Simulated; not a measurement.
# From PBE to G0W0: GaCuCCl4O (P-1)

Aim: the quasiparticle gap of GaCuCCl4O (P-1), starting from PBE.

Main program and level: unnamed code; PBE, then G0W0 on it, plane waves, PAW.

Most raw output is cut from this account.

In doubt: one-shot GW on d or f shells is unsure (step 4), so the values of those runs are not to be relied on.

## Step 1: The structure

The cell holds 16 atoms: 2 Ga, 2 Cu, 2 C, 8 Cl and 2 O. Its edges and angles: a = 6.877 Å, b = 7.015 Å, c = 8.759 Å, α = 81.0°, β = 69.5°, γ = 85.7°.

As a file:

```cif
data_structure
_symmetry_space_group_name_H-M 'P 1'
_symmetry_Int_Tables_number 1
_cell_length_a 6.8769
_cell_length_b 7.0155
_cell_length_c 8.7594
_cell_angle_alpha 80.998
_cell_angle_beta 69.454
_cell_angle_gamma 85.731
_cell_volume 390.75
loop_
_atom_site_label
_atom_site_type_symbol
_atom_site_fract_x
_atom_site_fract_y
_atom_site_fract_z
_atom_site_occupancy
Ga1 Ga 0.20110 0.75580 0.76174 1
Ga2 Ga 0.79890 0.24420 0.23826 1
Cu3 Cu 0.02376 0.73508 0.21855 1
Cu4 Cu 0.97624 0.26492 0.78145 1
C5 C 0.28920 0.77460 0.21570 1
C6 C 0.71080 0.22540 0.78430 1
Cl7 Cl 0.92742 0.75868 0.98050 1
Cl8 Cl 0.07258 0.24132 0.01950 1
Cl9 Cl 0.78860 0.96919 0.38395 1
Cl10 Cl 0.21140 0.03081 0.61605 1
Cl11 Cl 0.84359 0.45501 0.37853 1
Cl12 Cl 0.15641 0.54499 0.62147 1
Cl13 Cl 0.47157 0.69499 0.81960 1
Cl14 Cl 0.52843 0.30501 0.18040 1
O15 O 0.44150 0.80460 0.22110 1
O16 O 0.55850 0.19540 0.77890 1
```

The start is a cell from the Crystallography Open Database.

## Step 2: Relaxation

The structure is relaxed first.

This step: DFT, PBE, plane waves, PAW; PAW set soft_1.

Contents of input.yaml:

```yaml
crystal:
  lattice:
    - [6.8769, 0.0, 0.0]
    - [0.522228115, 6.9960358808, 0.0]
    - [3.0741926905, 1.1449101349, 8.1219214749]
  atoms:
    - { symbol: Ga, position: [0.2011, 0.7558, 0.76174] }
    - { symbol: Ga, position: [0.7989, 0.2442, 0.23826] }
    - { symbol: Cu, position: [0.02376, 0.73508, 0.21855] }
    - { symbol: Cu, position: [0.97624, 0.26492, 0.78145] }
    - { symbol: C, position: [0.2892, 0.7746, 0.2157] }
    - { symbol: C, position: [0.7108, 0.2254, 0.7843] }
    - { symbol: Cl, position: [0.92742, 0.75868, 0.9805] }
    - { symbol: Cl, position: [0.07258, 0.24132, 0.0195] }
    - { symbol: Cl, position: [0.7886, 0.96919, 0.38395] }
    - { symbol: Cl, position: [0.2114, 0.03081, 0.61605] }
    - { symbol: Cl, position: [0.84359, 0.45501, 0.37853] }
    - { symbol: Cl, position: [0.15641, 0.54499, 0.62147] }
    - { symbol: Cl, position: [0.47157, 0.69499, 0.8196] }
    - { symbol: Cl, position: [0.52843, 0.30501, 0.1804] }
    - { symbol: O, position: [0.4415, 0.8046, 0.2211] }
    - { symbol: O, position: [0.5585, 0.1954, 0.7789] }
kpoints:
  mp_grid: { grid: [4, 4, 4] }
hamiltonian:
  xc: pbe
  pseudopotentials: { kind: paw, paw: { folder: soft_1 } }
scf:
  occupations: { method: fermi_dirac, width: 0.02 }
relax:
  f_tol: 0.02
  max_steps: 60
```

Run with:

```console
dft run input.yaml --threads 2 --pin off --max-ram 73728MiB --backend cuda --events-out ev --progress --plain --runs-dir out --devices 1 --max-vram 13GiB
```

The job ended after 27 s (1 × NVIDIA H100 80GB HBM3 (shared by 6 runs) with 2 threads of AMD EPYC 7R13 (Zen 3), shared host; peak memory 1.1 GiB; 32 s of CPU time).

Step by step:

```csv
step,energy less that of the first step (eV),largest force component (eV/Å)
1,0.0000,5.0824
2,-0.4958,0.4692
3,-0.5240,0.1643
4,-0.5288,0.0370
5,-0.5291,0.0512
6,-0.5297,0.0258
7,-0.5300,0.0191
```

Forces are held to the 2 operations that the run works with; a distortion that breaks them can't arise in this run.

The atoms that moved most (Å):

```csv
atom,dx,dy,dz,length
Cl13,0.117,-0.010,0.019,0.119
Cl14,-0.117,0.010,-0.019,0.119
Cl9,-0.019,-0.084,0.028,0.091
Cl10,0.019,0.084,-0.028,0.091
Cl8,0.019,0.003,-0.068,0.071
Cl7,-0.019,-0.003,0.068,0.071
Ga1,0.057,0.014,0.021,0.063
Ga2,-0.057,-0.014,-0.021,0.063
```

Final coordinates:

```cif
data_structure
_symmetry_space_group_name_H-M 'P 1'
_symmetry_Int_Tables_number 1
_cell_length_a 6.8769
_cell_length_b 7.0155
_cell_length_c 8.7594
_cell_angle_alpha 80.998
_cell_angle_beta 69.454
_cell_angle_gamma 85.731
_cell_volume 390.75
loop_
_atom_site_label
_atom_site_type_symbol
_atom_site_fract_x
_atom_site_fract_y
_atom_site_fract_z
_atom_site_occupancy
Ga1 Ga 0.20817 0.75741 0.76432 1
Ga2 Ga 0.79183 0.24259 0.23568 1
Cu3 Cu 0.02275 0.73380 0.22036 1
Cu4 Cu 0.97725 0.26620 0.77964 1
C5 C 0.28272 0.77573 0.21435 1
C6 C 0.71728 0.22427 0.78565 1
Cl7 Cl 0.92106 0.75694 0.98890 1
Cl8 Cl 0.07894 0.24306 0.01110 1
Cl9 Cl 0.78522 0.95659 0.38737 1
Cl10 Cl 0.21478 0.04341 0.61263 1
Cl11 Cl 0.84240 0.45601 0.38200 1
Cl12 Cl 0.15760 0.54399 0.61800 1
Cl13 Cl 0.48765 0.69319 0.82196 1
Cl14 Cl 0.51235 0.30681 0.17804 1
O15 O 0.43969 0.81154 0.21842 1
O16 O 0.56031 0.18846 0.78158 1
```

## Step 3: Bands along the symmetry lines

Levels along a band path and on the mesh show where this functional puts the band edges.

Contents of input.yaml:

```yaml
crystal:
  lattice:
    - [6.8769, 0.0, 0.0]
    - [0.522228115, 6.9960358808, 0.0]
    - [3.0741926905, 1.1449101349, 8.1219214749]
  atoms:
    - { symbol: Ga, position: [0.2081665666, 0.7574132111, 0.7643240985] }
    - { symbol: Ga, position: [0.7918334334, 0.2425867889, 0.2356759015] }
    - { symbol: Cu, position: [0.022745104, 0.7338024064, 0.2203571138] }
    - { symbol: Cu, position: [0.977254896, 0.2661975936, 0.7796428862] }
    - { symbol: C, position: [0.2827240723, 0.7757339647, 0.2143510568] }
    - { symbol: C, position: [0.7172759277, 0.2242660353, 0.7856489432] }
    - { symbol: Cl, position: [0.9210642142, 0.756937292, 0.9889027727] }
    - { symbol: Cl, position: [0.0789357858, 0.243062708, 0.0110972273] }
    - { symbol: Cl, position: [0.7852164132, 0.9565929156, 0.3873724251] }
    - { symbol: Cl, position: [0.2147835868, 0.0434070844, 0.6126275749] }
    - { symbol: Cl, position: [0.8424017929, 0.4560128272, 0.3819958627] }
    - { symbol: Cl, position: [0.1575982071, 0.5439871728, 0.6180041373] }
    - { symbol: Cl, position: [0.4876463372, 0.6931938752, 0.8219630673] }
    - { symbol: Cl, position: [0.5123536628, 0.3068061248, 0.1780369327] }
    - { symbol: O, position: [0.4396928157, 0.8115366937, 0.2184202269] }
    - { symbol: O, position: [0.5603071843, 0.1884633063, 0.7815797731] }
kpoints:
  mp_grid: { grid: [4, 4, 4] }
  band_path:
    path:
      - [[0.0, 0.0, 0.0], [0.0, -0.5, 0.0]]
      - [[-0.5, 0.0, 0.0], [0.0, 0.0, 0.0], [0.0, 0.0, -0.5]]
      - [[-0.5, -0.5, -0.5], [0.0, 0.0, 0.0], [-0.5, 0.0, -0.5]]
      - [[0.0, -0.5, -0.5], [0.0, 0.0, 0.0], [-0.5, -0.5, 0.0]]
    npoints: 10
hamiltonian:
  xc: pbe
  pseudopotentials: { kind: paw, paw: { folder: soft_1 } }
scf:
  occupations: { method: fermi_dirac, width: 0.02 }
  n_extra_bands: 9
output:
  eigenvalues: true
  forces: true
  stress: true
  write_density: true
  write_potential: true
  elf: true
  volumetric_format: npy
```

Wall time 20 s (1 × NVIDIA H100 80GB HBM3 (shared by 6 runs) with 2 threads); peak memory 1.5 GiB.

Numbers from this step:

```
pressure             : 0.9498 GPa
filled bands         : 70
gap                  : 3.150 eV
valence top at       : X
conduction bottom at : Γ
least direct gap     : 3.166 eV
```

Over mesh and path the gap is 3.150 eV, from k = (0.000, -0.500, 0.000) to k = Γ. The least direct gap found is 3.166 eV, at k = Γ.

The electronic bands at the labelled points (eV, zero at the top of the highest nominally filled band):

```
    point  band 67  band 68  band 69  band 70  band 71  band 72  band 73  band 74
        Γ    -0.28    -0.23    -0.13    -0.02     3.15     3.52     3.73     3.78
  halfway    -0.34    -0.25    -0.13    -0.01     3.36     3.62     3.74     3.80
        X    -0.34    -0.33    -0.08     0.00     3.58     3.63     3.76     3.84
jump to Y    -0.29    -0.19    -0.06    -0.05     3.30     3.34     3.72     3.77
  halfway    -0.28    -0.20    -0.11    -0.02     3.23     3.44     3.68     3.78
        Γ    -0.28    -0.23    -0.13    -0.02     3.15     3.52     3.73     3.78
  halfway    -0.28    -0.19    -0.12    -0.03     3.21     3.50     3.71     3.78
        Z    -0.28    -0.16    -0.11    -0.06     3.28     3.47     3.70     3.77
jump to R    -0.36    -0.29    -0.10    -0.04     3.67     3.69     3.71     3.81
  halfway    -0.34    -0.26    -0.12    -0.03     3.47     3.60     3.74     3.75
        Γ    -0.28    -0.23    -0.13    -0.02     3.15     3.52     3.73     3.78
  halfway    -0.29    -0.19    -0.14    -0.01     3.23     3.54     3.68     3.73
        T    -0.30    -0.17    -0.15    -0.02     3.40     3.45     3.64     3.70
jump to U    -0.34    -0.29    -0.07    -0.02     3.53     3.64     3.81     3.82
  halfway    -0.35    -0.26    -0.09    -0.04     3.45     3.51     3.74     3.80
        Γ    -0.28    -0.23    -0.13    -0.02     3.15     3.52     3.73     3.78
  halfway    -0.34    -0.25    -0.11    -0.02     3.47     3.59     3.71     3.77
        V    -0.33    -0.30    -0.05    -0.05     3.68     3.70     3.75     3.78
```

Valence density in the ac plane at fractional y = 0.243, with atoms of Ga and Cu and C and Cl within 0.2 Å of it. It is the smooth field of the valence electrons, not physical close to the nuclei.

Ten steps, logarithmic in the rise over the least value, from '_' (0 e/Å³) to '@' (36 e/Å³), each cell a mean:
```
--------::__________________________::
::----::..__________________________..
..........________................::::
==::..__________..::----::::::::::++**
%%==..__________..--++====--------##@@
@@++::__________..--++++==------::++@@
**==..____________..------::::::::::==
::....______________..................
______________________________________
______________________________________
______________________________________
______________________________________
______________________________________
______________________________________
______________________________________
__________________________........____
______________............--++==::____
______________..::--::::..==%%%%++..__
______________::--------::--##@@##::__
..____________..--------::::--++++::..
::....__________::------::....::::::::
----::..________..::::::..______....::
------::..__________....__________..--
--::----::________________________..::
```
Columns run along a (6.9 Å), rows up along c (8.8 Å). Atoms in or near the plane, at fractional coordinates: Ga at (0.79, 0.24), Cu at (0.98, 0.78), C at (0.72, 0.79), Cl at (0.08, 0.01).

ELF in the ac plane at fractional y = 0.243, with atoms of Ga and Cu and C and Cl within 0.2 Å of it. It is the smooth field of the valence electrons, not physical close to the nuclei.

Values, 13 rows by 16 columns, each cell a mean:
```
0.78 0.73 0.77 0.84 0.66 0.12 0.02 0.07 0.08 0.09 0.13 0.18 0.15 0.11 0.20 0.52
0.21 0.43 0.58 0.54 0.28 0.03 0.21 0.58 0.61 0.57 0.56 0.72 0.70 0.27 0.16 0.15
0.33 0.15 0.13 0.09 0.03 0.02 0.40 0.83 0.80 0.73 0.70 0.28 0.78 0.52 0.17 0.45
0.22 0.14 0.11 0.09 0.05 0.01 0.12 0.58 0.80 0.76 0.74 0.54 0.68 0.78 0.29 0.20
0.14 0.12 0.16 0.20 0.17 0.09 0.02 0.06 0.27 0.39 0.35 0.28 0.33 0.43 0.30 0.18
0.04 0.08 0.18 0.26 0.27 0.20 0.08 0.01 0.00 0.01 0.01 0.02 0.02 0.03 0.03 0.03
0.01 0.02 0.06 0.12 0.14 0.10 0.04 0.01 0.00 0.01 0.02 0.06 0.11 0.16 0.14 0.06
0.08 0.01 0.00 0.01 0.01 0.03 0.05 0.07 0.05 0.05 0.08 0.11 0.16 0.22 0.24 0.20
0.08 0.02 0.00 0.02 0.15 0.44 0.63 0.64 0.50 0.30 0.18 0.18 0.17 0.19 0.20 0.16
0.06 0.02 0.01 0.02 0.29 0.72 0.87 0.87 0.81 0.72 0.38 0.13 0.04 0.07 0.17 0.15
0.37 0.31 0.19 0.05 0.08 0.54 0.84 0.86 0.76 0.78 0.71 0.31 0.12 0.08 0.18 0.29
0.79 0.78 0.77 0.53 0.12 0.10 0.53 0.81 0.88 0.86 0.77 0.46 0.18 0.20 0.44 0.74
0.62 0.40 0.77 0.87 0.59 0.08 0.05 0.25 0.43 0.50 0.40 0.18 0.05 0.13 0.52 0.80
```
Columns run along a (6.9 Å), rows up along c (8.8 Å). Atoms in or near the plane, at fractional coordinates: Ga at (0.79, 0.24), Cu at (0.98, 0.78), C at (0.72, 0.79), Cl at (0.08, 0.01).

## Step 4: G0W0 on the 2×2×2 mesh

G0W0 replaces the xc potential by a self-energy built once from the orbitals of the start. Levels are corrected in the window of bands that the input names, at points of the mesh.

This step: G0W0 on PBE, plane waves, PAW; PAW set soft_1.

input.yaml: that of step 3 with these lines changed.

```diff
@@ -23,10 +23,3 @@
 kpoints:
-  mp_grid: { grid: [4, 4, 4] }
-  band_path:
-    path:
-      - [[0.0, 0.0, 0.0], [0.0, -0.5, 0.0]]
-      - [[-0.5, 0.0, 0.0], [0.0, 0.0, 0.0], [0.0, 0.0, -0.5]]
-      - [[-0.5, -0.5, -0.5], [0.0, 0.0, 0.0], [-0.5, 0.0, -0.5]]
-      - [[0.0, -0.5, -0.5], [0.0, 0.0, 0.0], [-0.5, -0.5, 0.0]]
-    npoints: 10
+  mp_grid: { grid: [2, 2, 2] }
 hamiltonian:
@@ -35,11 +28,8 @@
 scf:
-  occupations: { method: fermi_dirac, width: 0.02 }
-  n_extra_bands: 9
-output:
-  eigenvalues: true
-  forces: true
-  stress: true
-  write_density: true
-  write_potential: true
-  elf: true
-  volumetric_format: npy
+  occupations: { method: fixed }
+gw:
+  n_empty_bands: 887
+  ecut_chi: 100.0
+  qp_bands: [v4, c4]
+  qp_kpoints: band_edges
+  screening: { model: contour_deformation }
```

Elapsed: 53 s, on 1 × NVIDIA H100 80GB HBM3 (shared by 6 runs) with 2 threads; peak memory 3.2 GiB.

Numbers from this step:

```
bands summed                                    : 957
RPA ε∞ on this mesh (eigenvalues)               : 2.586, 2.721, 2.889
plane waves in the screening matrix             : 893
q-points in the mesh                            : 8
G0W0 gap over the corrected points              : 5.545 eV
k of the valence top                            : 0, -0.5, 0
k of the conduction bottom                      : 0, 0, 0
starting gap on the mesh                        : 3.151 eV
Z at the valence top                            : 0.7140
Z at the conduction bottom                      : 0.8102
least direct G0W0 gap over the corrected points : 5.563 eV
```

Over all 8 irreducible mesh points the G0W0 gap is 5.545 eV, from k = (0.000, -0.500, 0.000) to k = Γ. The PBE gap of this run on the mesh is 3.151 eV. The two states that bound the G0W0 gap lie that far apart at the start, so the correction of the gap is 5.545 − 3.151 = +2.394 eV. The start of this run differs from the step before in mesh (4×4×4 and 2×2×2).

Labels follow the order of the start: v1 is the top filled band, c1 the lowest empty one; levels that stay degenerate share a row, the window can cut a multiplet, doubted levels are not marked in this list, bands outside the window were not corrected, and the list may be a part of the corrected levels. Levels before and after the correction, in eV, zero at the valence-band top of each column:

```csv
,conduction bottom,valence top
Kohn-Sham,3.15,0.00
G0W0,5.55,0.00
```

```
                   level  occupation  energy (eV)
Kohn-Sham           Γ v3           2       -0.225
Kohn-Sham           Γ v2           2       -0.132
Kohn-Sham           Γ v1           2       -0.016
Kohn-Sham           Γ c1           0        3.151
Kohn-Sham           Γ c2           0        3.520
Kohn-Sham           Γ c3           0        3.734
Kohn-Sham  (0 -0.5 0) v3           2       -0.327
Kohn-Sham  (0 -0.5 0) v2           2       -0.077
Kohn-Sham  (0 -0.5 0) v1           2        0.000
Kohn-Sham  (0 -0.5 0) c1           0        3.584
Kohn-Sham  (0 -0.5 0) c2           0        3.626
Kohn-Sham  (0 -0.5 0) c3           0        3.763
     G0W0           Γ v3           2       -0.222
     G0W0           Γ v2           2       -0.123
     G0W0           Γ v1           2       -0.018
     G0W0           Γ c1           0        5.545
     G0W0           Γ c2           0        6.205
     G0W0           Γ c3           0        6.660
     G0W0  (0 -0.5 0) v3           2       -0.323
     G0W0  (0 -0.5 0) v2           2       -0.081
     G0W0  (0 -0.5 0) v1           2        0.000
     G0W0  (0 -0.5 0) c1           0        6.325
     G0W0  (0 -0.5 0) c2           0        6.428
     G0W0  (0 -0.5 0) c3           0        6.676
```

The parts of the quasiparticle energy for the two states that bound the G0W0 gap, in eV on the run's own scale (QP = start + Σx + Σc − Vxc, with Σc at the quasiparticle energy):

```
             edge                       k  band  start       Σx      Σc      Vxc      Z     QP
      valence top  (0.000, -0.500, 0.000)    70  1.715  −38.893   6.623  −31.122  0.714  0.567
conduction bottom                       Γ    71  4.866  −10.748  −3.422  −15.416  0.810  6.112
```

(Continued in part 2 of 2.)

[Paths, hosts, dates, memory and timing lines, banners, echoed tables and standing remarks are left out of the program output.]

[Logs are printed without paths, hosts, clocks, repeated set-up lines and the standing remarks that a program may print on its own settings, such as how far it seeks lower states.]

[Runs of the session that timed out or met a known fault of the program may be left out.]

[Cells called generated may have been cut or substituted from an entry of the Crystallography Open Database or the Materials Project.]

[Hosts, paths, dates, database ids (printed as entryN), source tags and the programs' standing remarks are cut or masked in the printed files.]

[Where an RPA ε∞ is given, it is that of the G0W0 mesh and is not shown converged in it. Names of k-points follow the symmetry that the program found, which can be lower than the space group named. Band edges on a path are those of the sampled points; other points can move an edge, and change direct to indirect where valleys lie close.]

[Hybrid gaps are those of their k-mesh and are not shown converged in it.]
